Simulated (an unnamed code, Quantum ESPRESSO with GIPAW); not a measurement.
# Solid-state NMR of KPF6 by GIPAW, part 2 of 2

Wanted: NMR shieldings and quadrupolar couplings for each site of KPF6.

Quantum ESPRESSO with GIPAW; PBEsol.

So far. Step 2 (Self-consistent run): It converged in 12 cycles to an estimated accuracy of 1e-12 Ry, on 6 irreducible k-points.

## 3. GIPAW: job nmr (continued)

Level of this step: DFT, PBEsol, plane-wave PAW (pslibrary 1.0.0 recipes), scalar-relativistic, GIPAW shieldings (Quantum ESPRESSO with GIPAW).

The f-sum rule is met to 0.019 of 51.2 (0.04 %). Converged shieldings require that this miss be small, but a small miss does not prove them. gipaw.x warns that with these symmetry operations the susceptibility and the shape term are unreliable; the other terms are not touched.

From the symmetric part of each tensor, with principal values σ11 ≤ σ22 ≤ σ33: σ_iso is their mean, the span is σ33 − σ11 and the skew 3(σ_iso − σ22)/span. (gipaw.x prints an anisotropy in another convention.)

```
site  atom no.  atoms in cell  σ_iso (ppm)  span (ppm)  skew
   K         1              1       1233.0        10.6  1.00
   P         2              1        382.0         0.2     -
   F         3              6        193.6       205.1  0.96
```

The macroscopic shape term is switched off. For a spherical sample the valence susceptibility of this run would add about 8 ppm to every site, a rough estimate, since the susceptibility converges slowly and lacks part of the PAW terms, above all in hexagonal and trigonal cells. Differences within the crystal don't depend on it, but shieldings of different compounds can't be compared to better than a few ppm without it.

An axis of order three or more runs through K and P, so two principal values coincide and the skew is ±1. In this run the largest span is that of F (site symmetry 1), with principal values 123.9, 127.9 and 329.0 ppm. On F the most shielded direction lies along its short bond to P: a field along the bond can't mix the bonding orbital with those across it, so the paramagnetic term is smallest there.

How the isotropic values are made up (ppm). The core part is that of the free atom's core; bare is the current of the smooth valence states; the last two are what the PAW spheres add to the diamagnetic and the paramagnetic current:

```
site    core   bare  reconstruction, dia  reconstruction, para
   K  1192.4  125.7                 -3.5                 -81.5
   P   907.9  -37.1                 -1.9                -486.9
   F   305.8   72.5                 43.1                -227.9
```

## 4. Field gradients

39K has a quadrupole moment, which couples to the field gradient and broadens the lines. The gradient is a property of the ground-state density and needs no response; it is taken from a second code that counts the whole PAW charge. C_Q = eQV_zz/h, with Q = 0.0603 barn for 39K.

This step: DFT, PBEsol, plane-wave PAW, default files (PAW set soft_2), scalar-relativistic, field gradients (unnamed code), on the same atoms.

The input, input.yaml:

```yaml
crystal:
  lattice:
    - [3.5592606287, 2.0549400821, 2.3275947582]
    - [-3.5592606287, 2.0549400821, 2.3275947582]
    - [0.0, -4.1098801642, 2.3275947582]
  atoms:
    - { symbol: K, position: [0.5, 0.5, 0.5] }
    - { symbol: P, position: [0.0, 0.0, 0.0] }
    - { symbol: F, position: [0.9224698135, 0.2194694447, 0.2652376817] }
    - { symbol: F, position: [0.7347623183, 0.0775301865, 0.7805305553] }
    - { symbol: F, position: [0.7805305553, 0.7347623183, 0.0775301865] }
    - { symbol: F, position: [0.0775301865, 0.7805305553, 0.7347623183] }
    - { symbol: F, position: [0.2194694447, 0.2652376817, 0.9224698135] }
    - { symbol: F, position: [0.2652376817, 0.9224698135, 0.2194694447] }
kpoints:
  mp_grid: { grid: [4, 4, 4] }
scf:
  occupations: { method: fixed }
hamiltonian:
  xc: pbesol
  pseudopotentials: { kind: paw, frozen_core: stored }
output:
  forces: false
  stress: false
  efg: { quadrupole_moments_barn: { K: 0.0603 } }
```

Started as:

```console
$ dft run input.yaml --threads 4 --pin off --max-ram 8192MiB --backend cpu --events-out ev --progress --plain --runs-dir out
```

What it wrote:

```text
[... set-up, SCF cycles and energies left out ...]
--- PAW observables at the nuclei: V_zz in 10²¹ V/m², potentials from the cell's mean, atoms counted from 1 ---
  atom   1  K  V_zz =    +0.179651   η = 0.0000   by run symmetry: allowed   C_q = +0.2619 MHz
  atom   2  P  V_zz =    -0.075878   η = 0.0000   by run symmetry: allowed
  atom   3  F  V_zz =   +19.364324   η = 0.0933   by run symmetry: allowed
  atom   4  F  V_zz =   +19.364324   η = 0.0933   by run symmetry: allowed
  atom   5  F  V_zz =   +19.364324   η = 0.0933   by run symmetry: allowed
  atom   6  F  V_zz =   +19.364324   η = 0.0933   by run symmetry: allowed
  atom   7  F  V_zz =   +19.364324   η = 0.0933   by run symmetry: allowed
  atom   8  F  V_zz =   +19.364324   η = 0.0933   by run symmetry: allowed
[the lines on potentials at the nuclei are left out]
```

The job ended after 1.3 s (4 threads of Arm Neoverse V1, shared host; peak memory 0.37 GiB).

Among nuclei of half-integer spin the second-order effect is largest for 39K on K (spin 3/2, C_Q 0.26 MHz): at 9.4 T it moves the centre of gravity of the MAS line by -4.9 ppm from δ_iso, and by a quarter of that at twice the field, by δ_Q = −(3/40)(C_Q/ν0)²(1 + η²/3)[I(I+1) − 3/4]/[I²(2I−1)²] × 10⁶ ppm with ν0 = 18.7 MHz.

## 5. Sites, surroundings and shifts

Covalently bonded atoms count as neighbours within 1.18 times the sum of their radii. Otherwise a cation's neighbours lie within 1.2 times its shortest bond (1.3 for large cations, each anion's radius taken off where they differ), and an anion's are the cations that count it.

```
site  atom no.  atoms in cell  surroundings     bonds (Å)  σ_iso (ppm)  C_Q (MHz)   η_Q
   K         1              1          KF12  2.81 to 2.87       1233.0       0.26  0.00
   P         2              1           PF6         1.629        382.0          -     -
   F         3              6  bound to PK2  1.63 to 2.87        193.6          -     -
```

Simulated spectrum: 19F MAS at 60 kHz, 20 T (801.6 MHz), lines broadened by 2 ppm; the axis counts ppm from the isotropic position of F, as −Δσ; rigid lattice, with dipolar and J couplings left out. Its lines over 1.5 % of the strongest:

```
offset (ppm)  area
       149.7  0.02
        74.9  0.32
         0.0  1.00
       -74.9  0.19
      -149.7  0.08
```

Spinning sidebands lie 74.9 ppm apart.

## 6. Other settings and structures

Each row names what was changed: the structure as given shows what the relaxation did.

Changes of σ_iso (ppm) against the run above (PBEsol, cutoffs 55 and 330 Ry, mesh 3×3×3).

```
               run  f-sum miss     K     P     F
structure as given       0.018  +1.3  +5.5  +6.6
```

## 7. Results

```
31P shielding without shape term : 382.0 ppm
19F shielding without shape term : 193.6 ppm
39K shielding without shape term : 1233.0 ppm
39K size of C_Q                  : 0.26 MHz
```

In words: 31P has one site (PF6), with isotropic shielding 382.0 ppm (shape term left out). A shift needs a reference, δ = σ_ref − σ, fixed on measured compounds; for 31P of this kind at this level too few were at hand, or they scattered too widely about a line, so none is given. A finer mesh and a higher cutoff were not carried through on these files. Groups such as PF6 often reorient fast at room temperature, which averages anisotropies and couplings that this rigid-lattice calculation keeps whole. This build of gipaw.x prints that it is not audited and that its numbers are no references by themselves. It also reports spline_ps as false although the input sets it; why was not traced. The field gradients use PAW files made for PBE.

[Banner, clock, file and message-heading lines were taken out of the pw.x and gipaw.x logs.]

[Logs are printed without paths, hosts, clocks, repeated set-up lines and the standing remarks that a program may print on its own settings, such as how far it seeks lower states.]

[Hosts, paths, dates, database ids (printed as entryN), source tags and the programs' standing remarks are cut or masked in the printed files.]

[Where no reference line passes its bar on scatter, no shift is given, so a measured shift of this compound may stand uncompared.]

[This study's Quantum ESPRESSO runs used a patched development version (8.0dev).]
